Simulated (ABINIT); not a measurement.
# Beyond one shot: P2Ir (P2_1/c)

Wanted: G0W0 and self-consistent gaps of P2Ir (P2_1/c), with the cost of the cycles.

Calculated with ABINIT 10.8.3; LDA and many-body steps on it, plane waves.

### 1. Set-up

It takes space group P2_1/c (No. 14, monoclinic). Conventional cell: a = 5.772 Å, b = 5.807 Å, c = 5.872 Å, α = 90.00°, β = 111.25°, γ = 90.00°. Nearest to P lie 1 P at 2.22 Å and 3 Ir at 2.41 to 2.42 Å. Nearest to P lie 1 P at 2.22 Å and 3 Ir at 2.33 to 2.35 Å. Ir has 6 P at 2.33 to 2.42 Å nearest. Farther neighbours are not listed.

As a file:

```cif
data_structure
_symmetry_space_group_name_H-M 'P2_1/c'
_symmetry_Int_Tables_number 14
_cell_length_a 5.7723
_cell_length_b 5.8067
_cell_length_c 5.8725
_cell_angle_alpha 90.000
_cell_angle_beta 111.251
_cell_angle_gamma 90.000
_cell_volume 183.45
loop_
_atom_site_label
_atom_site_type_symbol
_atom_site_symmetry_multiplicity
_atom_site_Wyckoff_symbol
_atom_site_fract_x
_atom_site_fract_y
_atom_site_fract_z
_atom_site_occupancy
P1 P 4 e 0.15801 0.88188 0.87029 1
P2 P 4 e 0.33432 0.37721 0.18855 1
Ir1 Ir 4 e 0.27187 0.49883 0.79158 1
```

The cell and positions are those that the Materials Project relaxed with its own functionals (PBE, PBE+U or r2SCAN), kept fixed. Spin-orbit coupling is left out unless a step names it.

### 2. Empty states on the mesh, 2×2×2 mesh, 191 bands

This step: ABINIT 10.8.3; DFT, LDA, plane waves, norm-conserving pseudopotentials.

The sums over transitions need many empty states on a uniform mesh; this step solves for them.

Input file run.abi:

```
acell 3*1.0 Angstrom
rprim 
  5.772335097500 0.000000000000 -0.000000000000
  0.000000000000 5.806731510000 0.000000000000
  -2.128499726500 0.000000000000 5.473140883600
ntypat 2
znucl 15 77
natom 12
typat 1 1 1 1 1 1 1 1 2 2 2 2
xred 
  0.158006700000 0.881881860000 0.870287720000
  0.841993300000 0.381881860000 0.629712280000
  0.841993300000 0.118118140000 0.129712280000
  0.158006700000 0.618118140000 0.370287720000
  0.334322990000 0.377205270000 0.188546390000
  0.665677010000 0.877205270000 0.311453610000
  0.665677010000 0.622794730000 0.811453610000
  0.334322990000 0.122794730000 0.688546390000
  0.271866410000 0.498830410000 0.791578690000
  0.728133590000 0.998830410000 0.708421310000
  0.728133590000 0.501169590000 0.208421310000
  0.271866410000 0.001169590000 0.291578690000
pp_dirpath "pseudos"
pseudos "P.upf, Ir.upf"
ecut 24
ngkpt 2 2 2
nshiftk 1
shiftk 0 0 0
kptopt 1
chksymbreak 0
iscf -2
irdden 1
istwfk *1
nband 191
nbdbuf 16
tolwfr 1e-09
nstep 60
prtvol 0
indata_prefix "in"
outdata_prefix "out"
tmpdata_prefix "tmp"
```

Command:

```
OMP_NUM_THREADS=1 mpirun -n 8 abinit run.abi > log
```

Numbers of over 12 decimals in the logs are rounded to 6 here.

Output:

```text
.Version 10.8.3 of ABINIT. v10.8.2 released Aug 2026.

 Symmetries : space group P2_1/c (# 14); Bravais mP (primitive monocl.)
[... echo of the input left out ...]
== DATASET  1 ==================================================================
-   mpi_nproc: 8, omp_nthreads: 1 (-1 if OMP is not activated)

--- !DatasetInfo
iteration_state: {dtset: 1, }
dimensions: {natom: 12, nkpt: 8, mband: 191, nsppol: 1, nspinor: 1, nspden: 1, mpw: 6990, }
cutoff_energies: {ecut:  24.0, pawecutdg:  -1.0, }
[...]
1.58397    1.58836    1.59614    1.60667    1.61075    1.61313    1.62107    1.62804
   1.63333    1.64132    1.65637    1.65878    1.66410    1.66916    1.68365    1.68995
   1.69084    1.69715    1.70868    1.71272    1.73049    1.74680    1.75088
 prteigrs : prtvol=0 or 1, do not print more k-points.

== END DATASET(S) ==============================================================
================================================================================

 -outvars: echo values of variables after computation  --------
            nband         191
             nkpt           8
          spgroup          14
 [... the other variables as echoed above ...]

 Calculation completed.
```

The job ended after 61 s (8 MPI ranks of Intel Xeon 6975P-C (Granite Rapids), shared host; peak memory 0.97 GiB; 8.1 min of CPU time).

Numbers from this step:

* gap: 0.6207 eV
* k of the valence top: 0.5, 0.5, 0.5
* k of the conduction bottom: 0, 0, 0
* least direct gap: 1.526 eV
* k points computed: 8
* lowest point of the top converged band, above the valence top: 33.12 eV

On this mesh the gap is 0.621 eV.

The density comes from a self-consistent run that is not shown.

### 3. Screening, 2×2×2 mesh, 175 bands, screening to 106.1 eV

The RPA dielectric matrix is built and inverted for each q.

This step: RPA screening on LDA, plane waves, norm-conserving pseudopotentials.

run.abi, as its differences from that of step 2:

```diff
@@ -30,10 +30,11 @@
 chksymbreak 0
-iscf -2
-irdden 1
 istwfk *1
-nband 191
-nbdbuf 16
-tolwfr 1e-09
-nstep 60
-prtvol 0
+occopt 1
+irdwfk 1
+optdriver 3
+nband 175
+ecuteps 3.9
+inclvkb 2
+awtr 1
+symchi 1
 indata_prefix "in"
```

Output:

```text
.Version 10.8.3 of ABINIT. v10.8.2 released Aug 2026.

 Symmetries : space group P2_1/c (# 14); Bravais mP (primitive monocl.)
[... echo of the input left out ...]
== DATASET  1 ==================================================================
-   mpi_nproc: 8, omp_nthreads: 1 (-1 if OMP is not activated)

--- !DatasetInfo
iteration_state: {dtset: 1, }
dimensions: {natom: 12, nkpt: 8, mband: 175, nsppol: 1, nspinor: 1, nspden: 1, mpw: 6990, }
cutoff_energies: {ecut:  24.0, pawecutdg:  -1.0, }
electrons: {nelect:   1.08000000E+02, charge:   0.00000000E+00, occopt:   1.00000000E+00, tsmear:   1.00000000E-02, }

 SCREENING: Calculation of the susceptibility and dielectric matrices

 Based on a program developped by R.W. Godby, V. Olevano, G. Onida, and L. Reining.
 Incorporated in ABINIT by V. Olevano, G.-M. Rignanese, and M. Torrent.
.Using double precision arithmetic ; gwpc =  8

[... cell and pseudopotentials left out ...]
--------------------------------------------------------------------------------

 ==== K-mesh for the wavefunctions ====
 Number of points in the irreducible wedge :     8
[... list of points left out ...]
 Together with  4 symmetry operations and time-reversal symmetry
 yields     8 points in the full Brillouin Zone.

 ==== Q-mesh for the screening function ====
 Number of points in the irreducible wedge :     8
[... list of points left out ...]
 Together with  4 symmetry operations and time-reversal symmetry
 yields     8 points in the full Brillouin Zone.

 setmesh: FFT mesh size selected  =    32x   36x   32
          total number of points  =        36864

 vcoul_init : cutoff-mode = AUXILIARY_FUNCTION
 q-points for optical limit:   1
     1)      0.000010    0.000020    0.000030

- screening: taking advantage of time-reversal symmetry
- Maximum band index for partially occupied states nbvw = 54
- Remaining bands to be divided among processors   nbcw = 121
- Number of bands treated by each node ~15

 Number of electrons calculated from density =  108.0000; Expected =  108.0000
 average of density, n =  0.087238
 r_s =    1.3987
 omega_plasma =   28.4911 [eV]

 calculating chi0 at frequencies [eV] :
  1    0.000000E+00    0.000000E+00
  2    0.000000E+00    2.849110E+01

--------------------------------------------------------------------------------
  q-point number  1        q = ( 0.000000, 0.000000, 0.000000) [r.l.u.]
--------------------------------------------------------------------------------
[... chi0 elements left out ...]
 For q-point:  0.000010 0.000020 0.000030
  dielectric constant =  18.8493
  dielectric constant without local fields =  19.9976

  Average fulfillment of the sum rule on Im[epsilon] for q-point    1 :     52.86  [%]
[... wings left out ...]
  q-point number  2        q = ( 0.500000, 0.000000, 0.000000) [r.l.u.]
--------------------------------------------------------------------------------
[... chi0 elements left out ...]
  Average fulfillment of the sum rule on Im[epsilon] for q-point    2 :     59.73  [%]

 [... 6 further q-points ...]
```

It took 2.5 min on 8 MPI ranks; peak memory 4.8 GiB.

This step gave:

- ε∞ with local fields, on this mesh, along the program's q direction: 18.85
- the same without local fields: 20.00
- plasma frequency: 28.49 eV
- plane waves in the screening matrix: 453

Local fields lower ε∞ by 6 %. On a Γ-centred mesh this coarse the value itself is usually too large, while a short band sum pulls it down.

### 4. G0W0

The self-energy is evaluated for the states that the input lists, and the levels follow from it, in one-shot runs by the linearised quasiparticle equation.

This step: G0W0 on LDA, plane waves, norm-conserving pseudopotentials.

run.abi, as its differences from that of step 3:

```diff
@@ -33,8 +33,19 @@
 irdwfk 1
-optdriver 3
+optdriver 4
 nband 175
+gwcalctyp 0
+ecutsigx 24
+symsigma 1
+nkptgw 3
+kptgw 
+  0.5000000000 0.5000000000 0.5000000000
+  0.0000000000 0.0000000000 0.0000000000
+  0.0000000000 0.5000000000 0.5000000000
+bdgw 
+  53 56
+  53 56
+  53 56
 ecuteps 3.9
-inclvkb 2
-awtr 1
-symchi 1
+irdscr 1
+ppmodel 1
 indata_prefix "in"
```

Output:

```text
.Version 10.8.3 of ABINIT. v10.8.2 released Aug 2026.

 Symmetries : space group P2_1/c (# 14); Bravais mP (primitive monocl.)
[... echo of the input left out ...]
== DATASET  1 ==================================================================
-   mpi_nproc: 8, omp_nthreads: 1 (-1 if OMP is not activated)

--- !DatasetInfo
iteration_state: {dtset: 1, }
dimensions: {natom: 12, nkpt: 8, mband: 175, nsppol: 1, nspinor: 1, nspden: 1, mpw: 6990, }
cutoff_energies: {ecut:  24.0, pawecutdg:  -1.0, }
electrons: {nelect:   1.08000000E+02, charge:   0.00000000E+00, occopt:   1.00000000E+00, tsmear:   1.00000000E-02, }

 SIGMA: Calculation of the GW corrections

 Based on a program developped by R.W. Godby, V. Olevano, G. Onida, and L. Reining.
 Incorporated in ABINIT by V. Olevano, G.-M. Rignanese, and M. Torrent.
.Using double precision arithmetic ; gwpc =  8

[... cell and pseudopotentials left out ...]
--------------------------------------------------------------------------------

 ==== K-mesh for the wavefunctions ====
 Number of points in the irreducible wedge :     8
[... list of points left out ...]
 Together with  4 symmetry operations and time-reversal symmetry
 yields     8 points in the full Brillouin Zone.

 ==== Q-mesh for screening function ====
 Number of points in the irreducible wedge :     8
[... list of points left out ...]
 Together with  4 symmetry operations and time-reversal symmetry
 yields     8 points in the full Brillouin Zone.

 vcoul_init : cutoff-mode = AUXILIARY_FUNCTION
 q-points for optical limit:   1
     1)      0.000010    0.000020    0.000030
 setmesh: FFT mesh size selected  =    48x   54x   48
          total number of points  =       124416

 Number of electrons calculated from density =  108.0000; Expected =  108.0000
 average of density, n =  0.087238
 r_s =    1.3987
 omega_plasma =   28.4911 [eV]

 === KS Band Gaps ===
  >>>> For spin  1
   Minimum direct gap =   1.5260 [eV], located at k-point      :   0.0000  0.5000  0.5000
   Fundamental gap    =   0.6207 [eV], Top of valence bands at :   0.5000  0.5000  0.5000
                                       Bottom of conduction at :   0.0000  0.0000  0.0000
 SIGMA fundamental parameters:
 PLASMON POLE MODEL  1
 number of plane-waves for SigmaX                 6909
 number of plane-waves for SigmaC and W            453
 number of plane-waves for wavefunctions          6909
 number of bands                                   175
 number of independent spin polarizations            1
 number of spinorial components                      1
 number of k-points in IBZ                           8
 number of q-points in IBZ                           8
 number of symmetry operations                       4
 number of k-points in BZ                            8
 number of q-points in BZ                            8
 number of frequencies for dSigma/dE                 9
 frequency step for dSigma/dE [eV]                0.25
 number of omega for Sigma on real axis              0
 max omega for Sigma on real axis  [eV]           0.00
 zcut for avoiding poles [eV]                     0.10

 EPSILON^-1 parameters (SCR file):
 dimension of the eps^-1 matrix on file            453
 dimension of the eps^-1 matrix used               453
 number of plane-waves for wavefunctions          6909
 number of bands                                   175
 number of q-points in IBZ                           8
 number of frequencies                               2
 number of real frequencies                          1
 number of imag frequencies                          1

 matrix elements of self-energy operator (all in [eV])

 Perturbative Calculation

--- !SelfEnergy_ee
iteration_state: {dtset: 1, }
kpoint     : [   0.500,    0.500,    0.500, ]
spin       : 1
KS_gap     :    1.620
QP_gap     :    2.603
Delta_QP_KS:    0.983
data: !SigmaeeData |
     Band     E0 <VxcDFT>   SigX SigC(E0)      Z dSigC/dE  Sig(E)    E-E0       E
       53  10.103 -13.334 -14.672   1.740   0.805  -0.242 -13.010   0.324  10.427
       54  10.103 -13.334 -14.672   1.740   0.805  -0.242 -13.010   0.324  10.427
       55  11.722 -17.574 -13.357  -2.586   0.801  -0.248 -16.267   1.307  13.029
       56  11.722 -17.574 -13.357  -2.586   0.801  -0.248 -16.267   1.307  13.029

--- !SelfEnergy_ee
iteration_state: {dtset: 1, }
kpoint     : [   0.000,    0.000,    0.000, ]
spin       : 1
KS_gap     :    1.908
QP_gap     :    2.167
Delta_QP_KS:    0.259
data: !SigmaeeData |
     Band     E0 <VxcDFT>   SigX SigC(E0)      Z dSigC/dE  Sig(E)    E-E0       E
       53   8.684 -18.200 -20.373   3.297   0.794  -0.259 -17.308   0.893   9.576
       54   8.816 -18.064 -20.300   3.340   0.791  -0.264 -17.191   0.873   9.689
[...]
--- !SelfEnergy_ee
iteration_state: {dtset: 1, }
kpoint     : [   0.000,    0.500,    0.500, ]
spin       : 1
KS_gap     :    1.526
QP_gap     :    2.151
Delta_QP_KS:    0.625
data: !SigmaeeData |
     Band     E0 <VxcDFT>   SigX SigC(E0)      Z dSigC/dE  Sig(E)    E-E0       E
[...]
54   9.986 -15.003 -16.631   2.277   0.802  -0.247 -14.482   0.520  10.506
       55  11.512 -17.001 -13.480  -2.089   0.799  -0.251 -15.856   1.145  12.657
       56  11.512 -17.001 -13.480  -2.089   0.799  -0.251 -15.856   1.145  12.657

== END DATASET(S) ==============================================================
================================================================================

 -outvars: echo values of variables after computation  --------
           etotal      0.0000000000E+00
            nband         175
             nkpt           8
          spgroup          14
 [... the other variables as echoed above ...]

 Calculation completed.
```

Wall time 17 s (8 MPI ranks); peak memory 2.7 GiB; 2.2 min of CPU time.

Numbers from this step:

```
G0W0 gap on the points computed              : 1.350 eV
starting gap on the mesh                     : 0.6207 eV
k of the valence top                         : 0, 0.5, 0.5
k of the conduction bottom                   : 0, 0, 0
Z at the valence top                         : 0.802
Z at the conduction bottom                   : 0.798
least direct G0W0 gap on the computed points : 2.151 eV
```

The gap on the mesh goes from 0.62 eV to 1.35 eV, a correction of +0.73 eV.

### 5. evGW0, cycle 1

This step: evGW0 on LDA, plane waves, norm-conserving pseudopotentials.

run.abi, as its differences from that of step 4:

```diff
@@ -35,14 +35,24 @@
 nband 175
-gwcalctyp 0
+gwcalctyp 10
 ecutsigx 24
 symsigma 1
-nkptgw 3
+nkptgw 8
 kptgw 
+  0.0000000000 0.0000000000 0.0000000000
+  0.5000000000 0.0000000000 0.0000000000
+  0.0000000000 0.5000000000 0.0000000000
+  0.5000000000 0.5000000000 0.0000000000
+  0.0000000000 0.0000000000 0.5000000000
+  0.5000000000 0.0000000000 0.5000000000
+  0.0000000000 0.5000000000 0.5000000000
   0.5000000000 0.5000000000 0.5000000000
-  0.0000000000 0.0000000000 0.0000000000
-  0.0000000000 0.5000000000 0.5000000000
 bdgw 
-  53 56
-  53 56
-  53 56
+  17 72
+  17 72
+  17 72
+  17 72
+  17 72
+  17 72
+  17 72
+  17 72
 ecuteps 3.9
```

Output:

```text
.Version 10.8.3 of ABINIT. v10.8.2 released Aug 2026.

 Symmetries : space group P2_1/c (# 14); Bravais mP (primitive monocl.)
[... echo of the input left out ...]
== DATASET  1 ==================================================================
-   mpi_nproc: 8, omp_nthreads: 1 (-1 if OMP is not activated)

--- !DatasetInfo
iteration_state: {dtset: 1, }
dimensions: {natom: 12, nkpt: 8, mband: 175, nsppol: 1, nspinor: 1, nspden: 1, mpw: 6990, }
cutoff_energies: {ecut:  24.0, pawecutdg:  -1.0, }
electrons: {nelect:   1.08000000E+02, charge:   0.00000000E+00, occopt:   1.00000000E+00, tsmear:   1.00000000E-02, }

 SIGMA: Calculation of the GW corrections

 Based on a program developped by R.W. Godby, V. Olevano, G. Onida, and L. Reining.
 Incorporated in ABINIT by V. Olevano, G.-M. Rignanese, and M. Torrent.
.Using double precision arithmetic ; gwpc =  8

[... cell and pseudopotentials left out ...]
--------------------------------------------------------------------------------

 ==== K-mesh for the wavefunctions ====
 Number of points in the irreducible wedge :     8
[... list of points left out ...]
 Together with  4 symmetry operations and time-reversal symmetry
 yields     8 points in the full Brillouin Zone.

 ==== Q-mesh for screening function ====
 Number of points in the irreducible wedge :     8
[... list of points left out ...]
 Together with  4 symmetry operations and time-reversal symmetry
 yields     8 points in the full Brillouin Zone.

 vcoul_init : cutoff-mode = AUXILIARY_FUNCTION
 q-points for optical limit:   1
     1)      0.000010    0.000020    0.000030
 setmesh: FFT mesh size selected  =    48x   54x   48
          total number of points  =       124416

 Number of electrons calculated from density =  108.0000; Expected =  108.0000
[...]
spin       : 1
KS_gap     :    1.526
QP_gap     :    2.151
Delta_QP_KS:    0.625
data: !SigmaeeData |
     Band     E_DFT   <VxcDFT>   E(N-1)  <Hhartree>   SigX  SigC[E(N-1)]    Z     dSigC/dE  Sig[E(N)]  DeltaE  E(N)_pert E(N)_diago
[...]
--- !SelfEnergy_ee
iteration_state: {dtset: 1, }
kpoint     : [   0.500,    0.500,    0.500, ]
spin       : 1
KS_gap     :    1.620
QP_gap     :    2.603
Delta_QP_KS:    0.983
data: !SigmaeeData |
     Band     E_DFT   <VxcDFT>   E(N-1)  <Hhartree>   SigX  SigC[E(N-1)]    Z     dSigC/dE  Sig[E(N)]  DeltaE  E(N)_pert E(N)_diago
[...]
71    16.641   -12.664    16.641    29.305    -7.104    -4.225     0.810    -0.234   -11.582     1.081    17.723    17.976
       72    16.641   -12.664    16.641    29.305    -7.104    -4.225     0.810    -0.234   -11.582     1.081    17.723    17.976

 New Fermi energy :        4.200945E-01 Ha ,    1.143135E+01 eV

 === QP Band Gaps ===
  >>>> For spin  1
   Minimum direct gap =   2.2225 [eV], located at k-point      :   0.0000  0.0000  0.0000
   Fundamental gap    =   1.4215 [eV], Top of valence bands at :   0.5000  0.0000  0.0000
                                       Bottom of conduction at :   0.0000  0.0000  0.0000

 writing QP data on file : out_QPS

 Convergence of QP corrections
 >>>>> For spin  1 <<<<<
.  kptgw no:  1; Maximum DeltaE = (   0.745   0.000) for band index: 43
.  kptgw no:  2; Maximum DeltaE = (   0.774   0.000) for band index: 44
.  kptgw no:  3; Maximum DeltaE = (   0.816   0.000) for band index: 49
[...]
.  kptgw no:  7; Maximum DeltaE = (   0.800   0.001) for band index: 43
.  kptgw no:  8; Maximum DeltaE = (   0.793   0.000) for band index: 44

== END DATASET(S) ==============================================================
================================================================================

 -outvars: echo values of variables after computation  --------
           etotal      0.0000000000E+00
            nband         175
             nkpt           8
          spgroup          14
 [... the other variables as echoed above ...]

 Calculation completed.
```

Wall time 9.2 min (8 MPI ranks); peak memory 9.9 GiB.

This step gave:

```
quasiparticle gap on the mesh                         : 1.421 eV
gap of the density functional on the mesh             : 0.6207 eV
k of the valence top                                  : 0.5, 0, 0
k of the conduction bottom                            : 0, 0, 0
Z at the valence top                                  : 0.802
Z at the conduction bottom                            : 0.798
least direct quasiparticle gap on the computed points : 2.222 eV
```

Against G0W0 in ABINIT (2×2×2 mesh, 175 bands, screening to 106.1 eV, Godby-Needs plasmon pole), the gap moves by +0.071 eV. This first cycle still uses the starting levels; it takes the full correction, at all points of the mesh, and its linearised value is 1.272 eV, which differs from the one-shot value, so the two runs differ in points or set-up as well.

(Continued in part 2 of 2.)

[Paths, hosts, dates, memory and timing lines, banners, echoed tables and standing remarks are left out of the program output.]

[Logs are printed without paths, hosts, clocks, repeated set-up lines and the standing remarks that a program may print on its own settings, such as how far it seeks lower states.]

[Runs of the session that timed out or met a known fault of the program may be left out.]

[Hosts, paths, dates, database ids (printed as entryN), source tags and the programs' standing remarks are cut or masked in the printed files.]

[G0W0 gaps are taken among the corrected bands and points alone; a level outside them can change the order at an edge.]

[Where the unnamed code stands beside ABINIT at settings called matched, ABINIT's density can come from a denser mesh and the files from another edition; pairs whose starting gaps differed by over 0.03 eV were left out, so agreement reads better than it is.]
